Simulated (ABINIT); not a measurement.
# A GW run on VBiO4 (Clinobisvanite) in ABINIT, with inputs changed, part 2 of 3

What do changed inputs do to GW on VBiO4 (Clinobisvanite)?

ABINIT 10.8.3; LDA and many-body steps on it, plane waves. Known limits of the many-body steps: not at the basis limit; no spin polarisation; d states lean on the start; no spin-orbit coupling; coarse k mesh.

So far. Step 2 (Screening, 2×2×2 mesh, 112 bands, screening to 87.1 eV): Local fields lower ε∞ by 13 %. On a Γ-centred mesh this coarse the value itself is usually too large, while a short band sum pulls it down. Step 3 (Base): The gap on the mesh goes from 2.34 eV to 3.77 eV, a correction of +1.44 eV.

### 5. Fewer bands in the self-energy

Level of this step: G0W0 on LDA, plane waves, norm-conserving pseudopotentials (ABINIT).

The input, run.abi:

```
acell 3*1.0 Angstrom
rprim 
  3.623583094700 -5.848600000000 -0.000000000000
  3.623583094700 5.848600000000 0.000000000000
  -3.550011012700 0.000000000000 3.647394391800
ntypat 3
znucl 23 83 8
natom 12
typat 1 1 2 2 3 3 3 3 3 3 3 3
xred 
  0.870000000000 0.130000000000 0.750000000000
  0.130000000000 0.870000000000 0.250000000000
  0.366500000000 0.633500000000 0.750000000000
  0.633500000000 0.366500000000 0.250000000000
  0.938300000000 0.354700000000 0.638800000000
  0.645300000000 0.061700000000 0.861200000000
  0.061700000000 0.645300000000 0.361200000000
  0.354700000000 0.938300000000 0.138800000000
  0.811300000000 0.709900000000 0.879600000000
  0.290100000000 0.188700000000 0.620400000000
  0.188700000000 0.290100000000 0.120400000000
  0.709900000000 0.811300000000 0.379600000000
pp_dirpath "pseudos"
pseudos "V.upf, Bi.upf, O.upf"
ecut 42
ngkpt 2 2 2
nshiftk 1
shiftk 0 0 0
kptopt 1
chksymbreak 0
istwfk *1
occopt 1
irdwfk 1
optdriver 4
nband 66
gwcalctyp 0
ecutsigx 42
symsigma 1
nkptgw 3
kptgw 
  0.5000000000 0.0000000000 0.0000000000
  0.5000000000 0.0000000000 0.5000000000
  0.0000000000 0.0000000000 0.0000000000
bdgw 
  59 62
  59 62
  59 62
ecuteps 3.2
irdscr 1
ppmodel 1
indata_prefix "in"
outdata_prefix "out"
tmpdata_prefix "tmp"
```

On the command line:

```sh
> OMP_NUM_THREADS=1 mpirun -n 8 abinit run.abi > log
```

Log:

```text
.Version 10.8.3 of ABINIT. v10.8.2 released Aug 2026.

 Symmetries : space group C2/c (# 15); Bravais mC (1-face-center monocl.)
[... echo of the input left out ...]
== DATASET  1 ==================================================================
-   mpi_nproc: 8, omp_nthreads: 1 (-1 if OMP is not activated)

--- !DatasetInfo
iteration_state: {dtset: 1, }
dimensions: {natom: 12, nkpt: 6, mband: 66, nsppol: 1, nspinor: 1, nspden: 1, mpw: 13580, }
cutoff_energies: {ecut:  42.0, pawecutdg:  -1.0, }
electrons: {nelect:   1.20000000E+02, charge:   0.00000000E+00, occopt:   1.00000000E+00, tsmear:   1.00000000E-02, }

 SIGMA: Calculation of the GW corrections

 Based on a program developped by R.W. Godby, V. Olevano, G. Onida, and L. Reining.
 Incorporated in ABINIT by V. Olevano, G.-M. Rignanese, and M. Torrent.
.Using double precision arithmetic ; gwpc =  8

[... cell and pseudopotentials left out ...]
--------------------------------------------------------------------------------

 ==== K-mesh for the wavefunctions ====
 Number of points in the irreducible wedge :     6
[... list of points left out ...]
 Together with  4 symmetry operations and time-reversal symmetry
 yields     8 points in the full Brillouin Zone.

 ==== Q-mesh for screening function ====
 Number of points in the irreducible wedge :     6
[... list of points left out ...]
 Together with  4 symmetry operations and time-reversal symmetry
 yields     8 points in the full Brillouin Zone.

 vcoul_init : cutoff-mode = AUXILIARY_FUNCTION
 q-points for optical limit:   1
     1)      0.000010    0.000020    0.000030
 setmesh: FFT mesh size selected  =    60x   60x   48
          total number of points  =       172800

 Number of electrons calculated from density =  120.0000; Expected =  120.0000
[...]
number of plane-waves for wavefunctions         13521
 number of bands                                   112
 number of q-points in IBZ                           6
 number of frequencies                               2
 number of real frequencies                          1
 number of imag frequencies                          1

 matrix elements of self-energy operator (all in [eV])

 Perturbative Calculation

--- !SelfEnergy_ee
iteration_state: {dtset: 1, }
kpoint     : [   0.500,    0.000,    0.000, ]
spin       : 1
KS_gap     :    2.381
QP_gap     :    3.601
Delta_QP_KS:    1.220
data: !SigmaeeData |
     Band     E0 <VxcDFT>   SigX SigC(E0)      Z dSigC/dE  Sig(E)    E-E0       E
       59   4.997 -19.928 -23.460   5.605   0.786  -0.273 -18.298   1.629   6.626
       60   5.372 -19.694 -22.710   5.293   0.798  -0.254 -17.878   1.816   7.189
       61   7.753 -20.670 -13.778  -3.051   0.790  -0.265 -17.634   3.036  10.790
[...]
--- !SelfEnergy_ee
iteration_state: {dtset: 1, }
kpoint     : [   0.500,    0.000,    0.500, ]
spin       : 1
KS_gap     :    2.462
QP_gap     :    3.631
Delta_QP_KS:    1.168
data: !SigmaeeData |
     Band     E0 <VxcDFT>   SigX SigC(E0)      Z dSigC/dE  Sig(E)    E-E0       E
[...]
--- !SelfEnergy_ee
iteration_state: {dtset: 1, }
kpoint     : [   0.000,    0.000,    0.000, ]
spin       : 1
KS_gap     :    2.965
QP_gap     :    4.493
Delta_QP_KS:    1.528
data: !SigmaeeData |
     Band     E0 <VxcDFT>   SigX SigC(E0)      Z dSigC/dE  Sig(E)    E-E0       E
[...]
61   7.966 -20.895 -14.084  -2.883   0.792  -0.263 -17.785   3.110  11.076
       62   8.407 -21.597 -14.660  -2.607   0.795  -0.259 -18.156   3.441  11.847

== END DATASET(S) ==============================================================
================================================================================

 -outvars: echo values of variables after computation  --------
           etotal      0.0000000000E+00
            nband          66
             nkpt           6
          spgroup          15
 [... the other variables as echoed above ...]

 Calculation completed.
```

Run time: 11 s. Hardware: 8 MPI ranks of Arm Neoverse V1, shared host; peak memory 3.2 GiB.

This step gave:

- G0W0 gap on the points computed: 3.574 eV
- starting gap on the mesh: 2.336 eV
- k of the valence top: 0.5, 0, 0
- k of the conduction bottom: 0.5, 0, 0.5
- Z at the valence top: 0.798
- Z at the conduction bottom: 0.79
- least direct G0W0 gap on the computed points: 3.601 eV

### 6. Scissors in G

run.abi, as its differences from that of step 5:

```diff
@@ -34,3 +34,3 @@
 optdriver 4
-nband 66
+nband 112
 gwcalctyp 0
@@ -50,2 +50,3 @@
 ppmodel 1
+mbpt_sciss 1.0 eV
 indata_prefix "in"
```

Log:

```text
.Version 10.8.3 of ABINIT. v10.8.2 released Aug 2026.

 Symmetries : space group C2/c (# 15); Bravais mC (1-face-center monocl.)
[... echo of the input left out ...]
== DATASET  1 ==================================================================
-   mpi_nproc: 8, omp_nthreads: 1 (-1 if OMP is not activated)

--- !DatasetInfo
iteration_state: {dtset: 1, }
dimensions: {natom: 12, nkpt: 6, mband: 112, nsppol: 1, nspinor: 1, nspden: 1, mpw: 13580, }
cutoff_energies: {ecut:  42.0, pawecutdg:  -1.0, }
electrons: {nelect:   1.20000000E+02, charge:   0.00000000E+00, occopt:   1.00000000E+00, tsmear:   1.00000000E-02, }

 SIGMA: Calculation of the GW corrections

 Based on a program developped by R.W. Godby, V. Olevano, G. Onida, and L. Reining.
 Incorporated in ABINIT by V. Olevano, G.-M. Rignanese, and M. Torrent.
.Using double precision arithmetic ; gwpc =  8

[... cell and pseudopotentials left out ...]
--------------------------------------------------------------------------------

 ==== K-mesh for the wavefunctions ====
 Number of points in the irreducible wedge :     6
[... list of points left out ...]
 Together with  4 symmetry operations and time-reversal symmetry
 yields     8 points in the full Brillouin Zone.

 ==== Q-mesh for screening function ====
 Number of points in the irreducible wedge :     6
[... list of points left out ...]
 Together with  4 symmetry operations and time-reversal symmetry
 yields     8 points in the full Brillouin Zone.

 vcoul_init : cutoff-mode = AUXILIARY_FUNCTION
 q-points for optical limit:   1
     1)      0.000010    0.000020    0.000030
 setmesh: FFT mesh size selected  =    60x   60x   48
          total number of points  =       172800

 Number of electrons calculated from density =  120.0000; Expected =  120.0000
[...]
number of plane-waves for wavefunctions         13521
 number of bands                                   112
 number of q-points in IBZ                           6
 number of frequencies                               2
 number of real frequencies                          1
 number of imag frequencies                          1

 matrix elements of self-energy operator (all in [eV])

 Perturbative Calculation

--- !SelfEnergy_ee
iteration_state: {dtset: 1, }
kpoint     : [   0.500,    0.000,    0.000, ]
spin       : 1
KS_gap     :    2.381
QP_gap     :    3.950
Delta_QP_KS:    1.569
data: !SigmaeeData |
     Band     E0 <VxcDFT>   SigX SigC(E0)      Z dSigC/dE  Sig(E)    E-E0       E
       59   4.997 -19.928 -23.460   4.548   0.767  -0.304 -19.148   0.780   5.777
       60   5.372 -19.694 -22.710   4.162   0.777  -0.288 -18.804   0.890   6.262
       61   7.753 -20.670 -13.778  -4.006   0.774  -0.293 -18.211   2.459  10.212
[...]
--- !SelfEnergy_ee
iteration_state: {dtset: 1, }
kpoint     : [   0.500,    0.000,    0.500, ]
spin       : 1
KS_gap     :    2.462
QP_gap     :    4.033
Delta_QP_KS:    1.570
data: !SigmaeeData |
     Band     E0 <VxcDFT>   SigX SigC(E0)      Z dSigC/dE  Sig(E)    E-E0       E
[...]
--- !SelfEnergy_ee
iteration_state: {dtset: 1, }
kpoint     : [   0.000,    0.000,    0.000, ]
spin       : 1
KS_gap     :    2.965
QP_gap     :    4.716
Delta_QP_KS:    1.751
data: !SigmaeeData |
     Band     E0 <VxcDFT>   SigX SigC(E0)      Z dSigC/dE  Sig(E)    E-E0       E
[...]
61   7.966 -20.895 -14.084  -3.874   0.774  -0.292 -18.396   2.499  10.465
       62   8.407 -21.597 -14.660  -3.973   0.768  -0.303 -19.089   2.507  10.914

== END DATASET(S) ==============================================================
================================================================================

 -outvars: echo values of variables after computation  --------
           etotal      0.0000000000E+00
            nband         112
             nkpt           6
          spgroup          15
 [... the other variables as echoed above ...]

 Calculation completed.
```

Wall time 13 s (8 MPI ranks); peak memory 3.3 GiB; 1.7 min of CPU time.

This step gave:

```yaml
g0w0_gap_on_the_points_computed: 3.927 eV
starting_gap_on_the_mesh: 2.336 eV
k_of_the_valence_top: 0.5, 0, 0
k_of_the_conduction_bottom: 0.5, 0, 0.5
z_at_the_valence_top: 0.777
z_at_the_conduction_bottom: 0.773
least_direct_g0w0_gap_on_the_computed_points: 3.95 eV
```

### 7. No symmetry in the self-energy

run.abi, as its differences from that of step 6:

```diff
@@ -37,3 +37,3 @@
 ecutsigx 42
-symsigma 1
+symsigma 0
 nkptgw 3
@@ -50,3 +50,2 @@
 ppmodel 1
-mbpt_sciss 1.0 eV
 indata_prefix "in"
```

Log:

```text
.Version 10.8.3 of ABINIT. v10.8.2 released Aug 2026.

 Symmetries : space group C2/c (# 15); Bravais mC (1-face-center monocl.)
[... echo of the input left out ...]
== DATASET  1 ==================================================================
-   mpi_nproc: 8, omp_nthreads: 1 (-1 if OMP is not activated)

--- !DatasetInfo
iteration_state: {dtset: 1, }
dimensions: {natom: 12, nkpt: 6, mband: 112, nsppol: 1, nspinor: 1, nspden: 1, mpw: 13580, }
cutoff_energies: {ecut:  42.0, pawecutdg:  -1.0, }
[...]
Band     E0 <VxcDFT>   SigX SigC(E0)      Z dSigC/dE  Sig(E)    E-E0       E
[...]
61   7.966 -20.895 -14.084  -3.822   0.772  -0.296 -18.588   2.307  10.273
       62   8.407 -21.597 -14.660  -3.921   0.766  -0.306 -19.287   2.310  10.716

== END DATASET(S) ==============================================================
================================================================================

 -outvars: echo values of variables after computation  --------
           etotal      0.0000000000E+00
            nband         112
             nkpt           6
          spgroup          15
 [... the other variables as echoed above ...]

 Calculation completed.
```

Elapsed: 14 s, on 8 MPI ranks; peak memory 3.3 GiB; 1.8 min of CPU time.

Numbers from this step:

```yaml
g0w0_gap_on_the_points_computed: 3.771 eV
starting_gap_on_the_mesh: 2.336 eV
k_of_the_valence_top: 0.5, 0, 0
k_of_the_conduction_bottom: 0.5, 0, 0.5
least_direct_g0w0_gap_on_the_computed_points: 3.797 eV
```

Against G0W0 in ABINIT (2×2×2 mesh, 112 bands, screening to 87.1 eV, Godby-Needs plasmon pole), the gap moves by +0.000 eV.

### 8. Smaller part of the screening matrix

run.abi, as its differences from that of step 7:

```diff
@@ -37,3 +37,3 @@
 ecutsigx 42
-symsigma 0
+symsigma 1
 nkptgw 3
@@ -47,3 +47,3 @@
   59 62
-ecuteps 3.2
+ecuteps 1.6
 irdscr 1
```

Log:

```text
.Version 10.8.3 of ABINIT. v10.8.2 released Aug 2026.

 Symmetries : space group C2/c (# 15); Bravais mC (1-face-center monocl.)
================================================================================
 Values of the parameters that define the memory need of the present run
     intxc =       0    ionmov =       0      iscf =       7    lmnmax =       6
     lnmax =       6     mgfft =      80  mpssoang =       3    mqgrid =    3001
     natom =      12  nloc_mem =       1    nspden =       1   nspinor =       1
    nsppol =       1      nsym =       4    n1xccc =    2501    ntypat =       3
    occopt =       1   xclevel =       1
-    mband =         112        mffmem =           1         mkmem =           1
       mpw =       13580          nfft =      384000          nkpt =           6
================================================================================
  Rough estimation (10% accuracy) of disk space for files :
================================================================================

--------------------------------------------------------------------------------
------------- Echo of variables that govern the present computation ------------
--------------------------------------------------------------------------------
 -outvars: echo values of preprocessed input variables --------
            acell      1.8897261259E+00  1.8897261259E+00  1.8897261259E+00 Bohr

             bdgw          59      62      59      62      59      62
      chksymbreak           0
             ecut      4.20000000E+01 Hartree
          ecuteps      1.60000000E+00 Hartree
         ecutsigx      4.20000000E+01 Hartree
          ecutwfn      4.20000000E+01 Hartree
-          fftalg         312
           irdscr           1
           irdwfk           1

[...]
nproj     2     2     1
  pspatm : epsatm=    6.24525921
         --- l  ekb(1:nproj) -->
             0    7.204246    0.988881
             1   -5.310798   -1.313052
             2   -1.033686
 pspatm: atomic psp has been read  and splines computed

   1.61912521E+04                                ecore*ucvol(ha*bohr**3)
--------------------------------------------------------------------------------

 ==== K-mesh for the wavefunctions ====
 Number of points in the irreducible wedge :     6
 Reduced coordinates and weights :

     1)     0.00000000E+00  0.00000000E+00  0.00000000E+00       0.12500
     2)     5.00000000E-01  0.00000000E+00  0.00000000E+00       0.25000
     3)     5.00000000E-01  5.00000000E-01  0.00000000E+00       0.12500
[...]
Together with  4 symmetry operations and time-reversal symmetry
 yields     8 points in the full Brillouin Zone.

 ==== Q-mesh for screening function ====
 Number of points in the irreducible wedge :     6
 Reduced coordinates and weights :

[...]
5)     5.00000000E-01  0.00000000E+00  5.00000000E-01       0.25000
     6)     5.00000000E-01  5.00000000E-01  5.00000000E-01       0.12500

 Together with  4 symmetry operations and time-reversal symmetry
 yields     8 points in the full Brillouin Zone.

 vcoul_init : cutoff-mode = AUXILIARY_FUNCTION
 q-points for optical limit:   1
     1)      0.000010    0.000020    0.000030
 setmesh: FFT mesh size selected  =    60x   60x   48
          total number of points  =       172800

--- !BUG
message: |
    About to overwrite gbound array (FFT mesh too small)
       iloop, igb, mgb = 2 69 68
       istwfk, mgfft, npw = 1 32 13521
       minval(kg_k) = -18 -18 -14
       maxval(kg_k) = 18 18 14

--- !BUG
message: |
    About to overwrite gbound array (FFT mesh too small)
       iloop, igb, mgb = 2 69 68
       istwfk, mgfft, npw = 1 32 13521
       minval(kg_k) = -18 -18 -14
       maxval(kg_k) = 18 18 14

--- from the log ---
About to overwrite gbound array (FFT mesh too small)
       iloop, igb, mgb = 2 69 68
       istwfk, mgfft, npw = 1 32 13521
       minval(kg_k) = -18 -18 -14
       maxval(kg_k) = 18 18 14
```

Elapsed: 3.1 s, on 8 MPI ranks; peak memory 0.37 GiB.

The run stopped with an error after 3.1 s.

The program's words: About to overwrite gbound array (FFT mesh too small) iloop, igb, mgb = 2 69 68 istwfk, mgfft, npw = 1 32 13521

### 9. Smaller part of the screening matrix

run.abi, as its differences from that of step 8:

```diff
@@ -53 +53,2 @@
 tmpdata_prefix "tmp"
+fftgw 31
```

Log:

```text
.Version 10.8.3 of ABINIT. v10.8.2 released Aug 2026.

 Symmetries : space group C2/c (# 15); Bravais mC (1-face-center monocl.)
[... echo of the input left out ...]
== DATASET  1 ==================================================================
-   mpi_nproc: 8, omp_nthreads: 1 (-1 if OMP is not activated)

--- !DatasetInfo
iteration_state: {dtset: 1, }
dimensions: {natom: 12, nkpt: 6, mband: 112, nsppol: 1, nspinor: 1, nspden: 1, mpw: 13580, }
cutoff_energies: {ecut:  42.0, pawecutdg:  -1.0, }
electrons: {nelect:   1.20000000E+02, charge:   0.00000000E+00, occopt:   1.00000000E+00, tsmear:   1.00000000E-02, }

 SIGMA: Calculation of the GW corrections

 Based on a program developped by R.W. Godby, V. Olevano, G. Onida, and L. Reining.
 Incorporated in ABINIT by V. Olevano, G.-M. Rignanese, and M. Torrent.
.Using double precision arithmetic ; gwpc =  8

[... cell and pseudopotentials left out ...]
--------------------------------------------------------------------------------

 ==== K-mesh for the wavefunctions ====
 Number of points in the irreducible wedge :     6
[... list of points left out ...]
 Together with  4 symmetry operations and time-reversal symmetry
 yields     8 points in the full Brillouin Zone.

 ==== Q-mesh for screening function ====
 Number of points in the irreducible wedge :     6
[... list of points left out ...]
 Together with  4 symmetry operations and time-reversal symmetry
 yields     8 points in the full Brillouin Zone.

 vcoul_init : cutoff-mode = AUXILIARY_FUNCTION
 q-points for optical limit:   1
     1)      0.000010    0.000020    0.000030
 setmesh: FFT mesh size selected  =    60x   60x   48
          total number of points  =       172800

 Number of electrons calculated from density =  120.0000; Expected =  120.0000
[...]
number of plane-waves for wavefunctions         13521
 number of bands                                   112
 number of q-points in IBZ                           6
 number of frequencies                               2
 number of real frequencies                          1
 number of imag frequencies                          1

 matrix elements of self-energy operator (all in [eV])

 Perturbative Calculation

--- !SelfEnergy_ee
iteration_state: {dtset: 1, }
kpoint     : [   0.500,    0.000,    0.000, ]
spin       : 1
KS_gap     :    2.381
QP_gap     :    4.404
Delta_QP_KS:    2.023
data: !SigmaeeData |
     Band     E0 <VxcDFT>   SigX SigC(E0)      Z dSigC/dE  Sig(E)    E-E0       E
       59   4.997 -19.928 -23.460   3.952   0.794  -0.260 -19.594   0.334   5.331
       60   5.372 -19.694 -22.710   3.598   0.802  -0.248 -19.228   0.467   5.839
       61   7.753 -20.670 -13.778  -3.749   0.792  -0.262 -18.180   2.490  10.243
[...]
--- !SelfEnergy_ee
iteration_state: {dtset: 1, }
kpoint     : [   0.500,    0.000,    0.500, ]
spin       : 1
KS_gap     :    2.462
QP_gap     :    4.457
Delta_QP_KS:    1.995
data: !SigmaeeData |
     Band     E0 <VxcDFT>   SigX SigC(E0)      Z dSigC/dE  Sig(E)    E-E0       E
[...]
--- !SelfEnergy_ee
iteration_state: {dtset: 1, }
kpoint     : [   0.000,    0.000,    0.000, ]
spin       : 1
KS_gap     :    2.965
QP_gap     :    5.235
Delta_QP_KS:    2.270
data: !SigmaeeData |
     Band     E0 <VxcDFT>   SigX SigC(E0)      Z dSigC/dE  Sig(E)    E-E0       E
[...]
61   7.966 -20.895 -14.084  -3.648   0.792  -0.262 -18.388   2.506  10.472
       62   8.407 -21.597 -14.660  -3.741   0.788  -0.269 -19.078   2.519  10.925

== END DATASET(S) ==============================================================
================================================================================

 -outvars: echo values of variables after computation  --------
           etotal      0.0000000000E+00
            nband         112
             nkpt           6
          spgroup          15
 [... the other variables as echoed above ...]

 Calculation completed.
```

Wall time 10 s (8 MPI ranks); peak memory 3.2 GiB.

This step gave:

* G0W0 gap on the points computed: 4.404 eV
* starting gap on the mesh: 2.336 eV
* k of the valence top: 0.5, 0, 0
* k of the conduction bottom: 0.5, 0, 0
* Z at the valence top: 0.802
* Z at the conduction bottom: 0.792
* least direct G0W0 gap on the computed points: 4.404 eV

[end of part 2 of 3]

[Paths, hosts, dates, memory and timing lines, banners, echoed tables and standing remarks are left out of the program output.]

[Logs are printed without paths, hosts, clocks, repeated set-up lines and the standing remarks that a program may print on its own settings, such as how far it seeks lower states.]

[Runs of the session that timed out or met a known fault of the program may be left out.]

[Hosts, paths, dates, database ids (printed as entryN), source tags and the programs' standing remarks are cut or masked in the printed files.]

[G0W0 gaps are taken among the corrected bands and points alone; a level outside them can change the order at an edge.]

[Where the unnamed code stands beside ABINIT at settings called matched, ABINIT's density can come from a denser mesh and the files from another edition; pairs whose starting gaps differed by over 0.03 eV were left out, so agreement reads better than it is.]
